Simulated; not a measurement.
# Band gap of V2O5 (Pmmn) from density functionals to GW

Wanted: a ladder of band gaps for V2O5 (Pmmn), from density functionals to G0W0.

Calculated with an electronic-structure code; density functionals, hybrids and G0W0, plane waves, PAW.

**Experimental background.**

- Gap 2.24 eV: optical gap from transmission; optical transmission; bulk crystal (literature value) (quoted in “Valence band excitations in V2O5”, 1999, arxiv:cond-mat/9912400).

- Gap 2.3 eV: optical gap from absorption; optical absorption; bulk crystal (literature value) (quoted in “Valence band excitations in V2O5”, 1999, arxiv:cond-mat/9912400).

- Gap 2.15 eV: direct optical gap from [F(R)hv]^2 plot, sample synthesized at 200 C; UV-vis diffuse reflectance, Kubelka-Munk; 300 K; powder (hydrothermal at 200 C then calcined) (“Impact of reaction temperatures on the particle size of V2O5 synthesized by facile hydrothermal technique and their auspicious photocatalytic performance in dye degradation”, 2022, arxiv:2205.04046).

- Gap 2.38 eV: optical gap from reflectance; optical reflectance; bulk crystal (literature value) (quoted in “Valence band excitations in V2O5”, 1999, arxiv:cond-mat/9912400).

- Gap 2.08 eV: direct optical gap from [F(R)hv]^2 plot, sample synthesized at 100 C; UV-vis diffuse reflectance, Kubelka-Munk; 300 K; powder (hydrothermal at 100 C then calcined; particles about 340 nm) (“Impact of reaction temperatures on the particle size of V2O5 synthesized by facile hydrothermal technique and their auspicious photocatalytic performance in dye degradation”, 2022, arxiv:2205.04046).

This is a selection; 1 further report is not listed.

Report form: the programs' logs are mostly left out.

In doubt: masses and optical values from hybrid runs of this build are listed as unsure (step 7), which bears on the screening that GW takes from such a start.

## (1) Set-up

Symmetry: Pmmn, No. 59, orthorhombic system. Conventional cell: a = 3.564 Å, b = 11.512 Å, c = 4.368 Å, α = 90.00°, β = 90.00°, γ = 90.00°. Nearest to V lie 5 O at 1.58 to 2.02 Å. Nearest to O lie 1 V at 1.58 Å. Nearest to O lie 3 V at 1.88 to 2.02 Å. Nearest to O lie 2 V at 1.78 Å. Farther neighbours and most contacts between anions are not listed.

The cell and positions come from the Crystallography Open Database and are kept as given unless a step says otherwise. The default PAW set here is soft_2. Its files were made with PBE.

## (2) LDA on the 6×2×6 mesh

Levels along a band path and on the mesh show where this functional puts the band edges.

This step: DFT, LDA, plane waves, PAW.

Input file input.yaml:

```yaml
crystal:
  lattice:
    - [3.564, 0.0, 0.0]
    - [0.0, 11.512, 0.0]
    - [0.0, 0.0, 4.368]
  atoms:
    - { symbol: V, position: [0.0, 0.85118, 0.1083] }
    - { symbol: V, position: [0.0, 0.14882, 0.1083] }
    - { symbol: V, position: [0.5, 0.35118, 0.8917] }
    - { symbol: V, position: [0.5, 0.64882, 0.8917] }
    - { symbol: O, position: [0.0, 0.8543, 0.469] }
    - { symbol: O, position: [0.0, 0.1457, 0.469] }
    - { symbol: O, position: [0.5, 0.3543, 0.531] }
    - { symbol: O, position: [0.5, 0.6457, 0.531] }
    - { symbol: O, position: [0.0, 0.6811, 0.997] }
    - { symbol: O, position: [0.0, 0.3189, 0.997] }
    - { symbol: O, position: [0.5, 0.1811, 0.003] }
    - { symbol: O, position: [0.5, 0.8189, 0.003] }
    - { symbol: O, position: [0.0, 0.0, 0.999] }
    - { symbol: O, position: [0.5, 0.5, 0.001] }
kpoints:
  mp_grid: { grid: [6, 2, 6] }
  band_path:
    path:
      - [[0.0, 0.0, 0.0], [0.5, 0.0, 0.0], [0.5, 0.5, 0.0], [0.0, 0.5, 0.0], [0.0, 0.0, 0.0], [0.0, 0.0, 0.5], [0.5, 0.0, 0.5], [0.5, 0.5, 0.5], [0.0, 0.5, 0.5], [0.0, 0.0, 0.5]]
      - [[0.5, 0.0, 0.0], [0.5, 0.0, 0.5]]
      - [[0.0, 0.5, 0.0], [0.0, 0.5, 0.5]]
      - [[0.5, 0.5, 0.0], [0.5, 0.5, 0.5]]
    npoints: 10
hamiltonian:
  xc: lda
scf:
  occupations: { method: fermi_dirac, width: 0.02 }
  n_extra_bands: 8
output:
  eigenvalues: true
  forces: true
  stress: true
  write_density: true
  write_potential: true
  elf: true
  volumetric_format: npy
```

Command:

```console
dft run input.yaml --threads 3 --pin off --max-ram 92160MiB --backend cuda --events-out ev --progress --plain --runs-dir out --devices 1 --max-vram 13GiB  # rebuilt from the run's record
```

It took 21 s on 1 × NVIDIA H100 80GB HBM3 (shared by 6 runs) with 3 threads of AMD EPYC 7R13 (Zen 3), shared host; peak memory 1.1 GiB; 51 s of CPU time.

Numbers from this step:

```yaml
pressure: -5.890 GPa
filled_bands: 56
gap: 1.730 eV
valence_top_at: k = (0.450, 0.000, 0.500)
conduction_bottom_at: Γ
least_direct_gap: 1.989 eV
```

Over mesh and path the gap is 1.730 eV, from k = (0.450, 0.000, 0.500) to k = Γ. The least direct gap found is 1.989 eV, at k = (0.000, 0.000, 0.500). The pressure in this cell is -6 GPa; the cell is kept.

## (3) r2SCAN on the 6×2×6 mesh

r2SCAN is a meta-GGA: it depends on the kinetic-energy density as well as on the density and its gradient.

This step: DFT, r2SCAN, plane waves, PAW.

Edit input.yaml of step 2 so:

```diff
@@ -24,11 +24,16 @@
     path:
-      - [[0.0, 0.0, 0.0], [0.5, 0.0, 0.0], [0.5, 0.5, 0.0], [0.0, 0.5, 0.0], [0.0, 0.0, 0.0], [0.0, 0.0, 0.5], [0.5, 0.0, 0.5], [0.5, 0.5, 0.5], [0.0, 0.5, 0.5], [0.0, 0.0, 0.5]]
-      - [[0.5, 0.0, 0.0], [0.5, 0.0, 0.5]]
-      - [[0.0, 0.5, 0.0], [0.0, 0.5, 0.5]]
-      - [[0.5, 0.5, 0.0], [0.5, 0.5, 0.5]]
-    npoints: 10
+      - [0.0, 0.0, 0.0]
+      - [0.5, 0.0, 0.0]
+      - [0.5, 0.5, 0.0]
+      - [0.0, 0.5, 0.0]
+      - [0.0, 0.0, 0.5]
+      - [0.5, 0.0, 0.5]
+      - [0.5, 0.5, 0.5]
+      - [0.0, 0.5, 0.5]
+      - [0.45, 0.0, 0.5]
+    npoints: 1
 hamiltonian:
-  xc: lda
+  xc: r2scan
 scf:
-  occupations: { method: fermi_dirac, width: 0.02 }
+  occupations: { method: fixed }
   n_extra_bands: 8
@@ -38,5 +43 @@
   stress: true
-  write_density: true
-  write_potential: true
-  elf: true
-  volumetric_format: npy
```

Run time: 12 s. Hardware: 1 × NVIDIA H100 80GB HBM3 (shared by 6 runs) with 3 threads; peak memory 1.2 GiB; 19 s of CPU time.

This step gave:

```
pressure             : -1.073 GPa
gap                  : 2.148 eV
valence top at       : k = (0.450, 0.000, 0.500)
conduction bottom at : Γ
least direct gap     : 2.394 eV
```

Over mesh and listed points the gap is 2.148 eV, from k = (0.450, 0.000, 0.500) to k = Γ. The least direct gap found is 2.394 eV, at k = (0.000, 0.000, 0.500). On the 6×2×6 mesh alone the same run gives 2.150 eV, so that mesh misses an edge of r2SCAN: 2.150 − 2.148 = +0.002 eV. r2SCAN against LDA: 2.148 − 1.730 = +0.418 eV. The runs also differ in plane-wave cutoff (420 eV and 500 eV), so how much of this comes from the functional alone is not known.

## (4) HSE06 on the 4×2×4 mesh

HSE06 mixes in a quarter of exact exchange at short range.

This step: DFT, HSE06, plane waves, PAW.

Edit input.yaml of step 3 so:

```diff
@@ -21,3 +21,3 @@
 kpoints:
-  mp_grid: { grid: [6, 2, 6] }
+  mp_grid: { grid: [4, 2, 4] }
   band_path:
@@ -35,3 +35,3 @@
 hamiltonian:
-  xc: r2scan
+  xc: hse06
 scf:
@@ -41,3 +41,5 @@
   eigenvalues: true
-  forces: true
-  stress: true
+  write_density: true
+  write_potential: true
+  elf: true
+  volumetric_format: npy
```

Run time: 62 s. Hardware: 1 × NVIDIA H100 80GB HBM3 (shared by 6 runs) with 3 threads; peak memory 1.7 GiB.

Numbers from this step:

| Item | Value |
| --- | --- |
| gap | 3.380 eV |
| valence top at | k = (0.450, 0.000, 0.500) |
| conduction bottom at | Γ |
| least direct gap | 3.674 eV |
| exact-exchange fraction | 0.25 |

Over mesh and listed points the gap is 3.380 eV, from k = (0.450, 0.000, 0.500) to k = Γ. The least direct gap found is 3.674 eV, at k = (0.000, 0.000, 0.500). On the 4×2×4 mesh alone the same run gives 3.383 eV, so that mesh misses an edge of HSE06: 3.383 − 3.380 = +0.003 eV. HSE06 against LDA: 3.380 − 1.730 = +1.650 eV. The runs also differ in mesh (6×2×6 and 4×2×4), so how much of this comes from the functional alone is not known.

## (5) PBE0 on the 4×2×4 mesh

PBE0 mixes in a quarter of exact exchange at all distances.

This step: DFT, PBE0, plane waves, PAW.

Edit input.yaml of step 4 so:

```diff
@@ -35,3 +35,3 @@
 hamiltonian:
-  xc: hse06
+  xc: pbe0
 scf:
@@ -41,5 +41 @@
   eigenvalues: true
-  write_density: true
-  write_potential: true
-  elf: true
-  volumetric_format: npy
```

Elapsed: 39 s, on 1 × NVIDIA H100 80GB HBM3 (shared by 6 runs) with 3 threads; peak memory 1.7 GiB.

Numbers from this step:

- gap: 4.143 eV
- valence top at: k = (0.450, 0.000, 0.500)
- conduction bottom at: Γ
- least direct gap: 4.441 eV
- exact-exchange fraction: 0.25

Over mesh and listed points the gap is 4.143 eV, from k = (0.450, 0.000, 0.500) to k = Γ. The least direct gap found is 4.441 eV, at k = (0.000, 0.000, 0.500). On the 4×2×4 mesh alone the same run gives 4.146 eV, so that mesh misses an edge of PBE0: 4.146 − 4.143 = +0.003 eV. PBE0 against HSE06: 4.143 − 3.380 = +0.763 eV, with the same mesh, files and cutoff, and both edges at the same k points.

## (6) G0W0@LDA, 4×2×4 mesh, 982 empty bands, screening to 180 eV

G0W0 replaces the xc potential by a self-energy built once from the orbitals of the start. Levels are corrected in the window of bands that the input names, at points of the mesh.

This step: G0W0 on LDA, plane waves, PAW.

Edit input.yaml of step 5 so:

```diff
@@ -22,20 +22,11 @@
   mp_grid: { grid: [4, 2, 4] }
-  band_path:
-    path:
-      - [0.0, 0.0, 0.0]
-      - [0.5, 0.0, 0.0]
-      - [0.5, 0.5, 0.0]
-      - [0.0, 0.5, 0.0]
-      - [0.0, 0.0, 0.5]
-      - [0.5, 0.0, 0.5]
-      - [0.5, 0.5, 0.5]
-      - [0.0, 0.5, 0.5]
-      - [0.45, 0.0, 0.5]
-    npoints: 1
 hamiltonian:
-  xc: pbe0
+  xc: lda
 scf:
   occupations: { method: fixed }
-  n_extra_bands: 8
-output:
-  eigenvalues: true
+gw:
+  n_empty_bands: 982
+  ecut_chi: 180.0
+  qp_bands: [v4, c4]
+  qp_kpoints: band_edges
+  screening: { model: contour_deformation }
```

The job ended after 3.3 min (1 × NVIDIA H100 80GB HBM3 (shared by 6 runs) with 3 threads; peak memory 4.9 GiB; 5.9 min of CPU time).

This step gave:

```
bands summed                                    : 1038
RPA ε∞ on this mesh (eigenvalues)               : 3.734, 5.937, 6.457
plane waves in the screening matrix             : 979
G0W0 gap over the corrected points              : 3.571 eV
k of the valence top                            : -0.5, 0, -0.5
k of the conduction bottom                      : 0, 0, 0
starting gap on the mesh                        : 1.731 eV
Z at the valence top                            : 0.6888
Z at the conduction bottom                      : 0.6972
least direct G0W0 gap over the corrected points : 3.824 eV
```

Over all 18 irreducible mesh points the G0W0 gap is 3.571 eV, from k = (-0.500, 0.000, -0.500) to k = Γ. The LDA gap of this run on the mesh is 1.731 eV. The two states that bound the G0W0 gap lie that far apart at the start, so the correction of the gap is 3.571 − 1.731 = +1.840 eV.

## (7) G0W0@HSE06, 4×2×4 mesh, 982 empty bands, screening to 180 eV

This step: G0W0 on HSE06, plane waves, PAW.

Edit input.yaml of step 6 so:

```diff
@@ -23,3 +23,3 @@
 hamiltonian:
-  xc: lda
+  xc: hse06
 scf:
```

It took 4.5 min on 1 × NVIDIA H100 80GB HBM3 (shared by 6 runs) with 3 threads; peak memory 5.1 GiB.

Numbers from this step:

```
bands summed                                    : 1038
RPA ε∞ on this mesh (eigenvalues)               : 3.067, 4.104, 4.463
plane waves in the screening matrix             : 979
G0W0 gap over the corrected points              : 3.969 eV
k of the valence top                            : -0.5, 0, -0.5
k of the conduction bottom                      : 0, 0, 0
starting gap on the mesh                        : 3.383 eV
Z at the valence top                            : 0.7430
Z at the conduction bottom                      : 0.7471
least direct G0W0 gap over the corrected points : 4.287 eV
```

Over all 18 irreducible mesh points the G0W0 gap is 3.969 eV, from k = (-0.500, 0.000, -0.500) to k = Γ. The HSE06 gap of this run on the mesh is 3.383 eV. The two states that bound the G0W0 gap lie that far apart at the start, so the correction of the gap is 3.969 − 3.383 = +0.586 eV. G0W0@HSE06 against G0W0@LDA with 1038 bands: 3.969 − 3.571 = +0.398 eV, with the same mesh, files and cutoffs, and both edges at the same k points.

## (8) G0W0@r2SCAN, 4×2×4 mesh, 982 empty bands, screening to 180 eV

This step: G0W0 on r2SCAN, plane waves, PAW.

Edit input.yaml of step 7 so:

```diff
@@ -23,3 +23,3 @@
 hamiltonian:
-  xc: hse06
+  xc: r2scan
 scf:
```

Wall time 5.3 min (1 × NVIDIA H100 80GB HBM3 (shared by 6 runs) with 3 threads); peak memory 5.4 GiB; 9.9 min of CPU time.

This step gave:

```
bands summed                                    : 1038
RPA ε∞ on this mesh (eigenvalues)               : 3.393, 5.187, 5.635
plane waves in the screening matrix             : 979
G0W0 gap over the corrected points              : 3.502 eV
k of the valence top                            : -0.5, 0, -0.5
k of the conduction bottom                      : 0, 0, 0
starting gap on the mesh                        : 2.150 eV
Z at the valence top                            : 0.7034
Z at the conduction bottom                      : 0.7072
least direct G0W0 gap over the corrected points : 3.783 eV
```

Over all 18 irreducible mesh points the G0W0 gap is 3.502 eV, from k = (-0.500, 0.000, -0.500) to k = Γ. The r2SCAN gap of this run on the mesh is 2.150 eV. The two states that bound the G0W0 gap lie that far apart at the start, so the correction of the gap is 3.502 − 2.150 = +1.352 eV. G0W0@r2SCAN against G0W0@HSE06 with 1038 bands: 3.502 − 3.969 = −0.467 eV. The runs also differ in plane-wave cutoff (420 eV and 500 eV), so how much of this comes from the start alone is not known.

(Continued in part 2 of 2.)

[Paths, hosts, dates, memory and timing lines, banners, echoed tables and standing remarks are left out of the program output.]

[Logs are printed without paths, hosts, clocks, repeated set-up lines and the standing remarks that a program may print on its own settings, such as how far it seeks lower states.]

[Runs of the session that timed out or met a known fault of the program may be left out.]

[Cells called generated may have been cut or substituted from an entry of the Crystallography Open Database or the Materials Project.]

[Hosts, paths, dates, database ids (printed as entryN), source tags and the programs' standing remarks are cut or masked in the printed files.]

[Where an RPA ε∞ is given, it is that of the G0W0 mesh and is not shown converged in it. Names of k-points follow the symmetry that the program found, which can be lower than the space group named. Band edges on a path are those of the sampled points; other points can move an edge, and change direct to indirect where valleys lie close.]

[Hybrid gaps are those of their k-mesh and are not shown converged in it.]
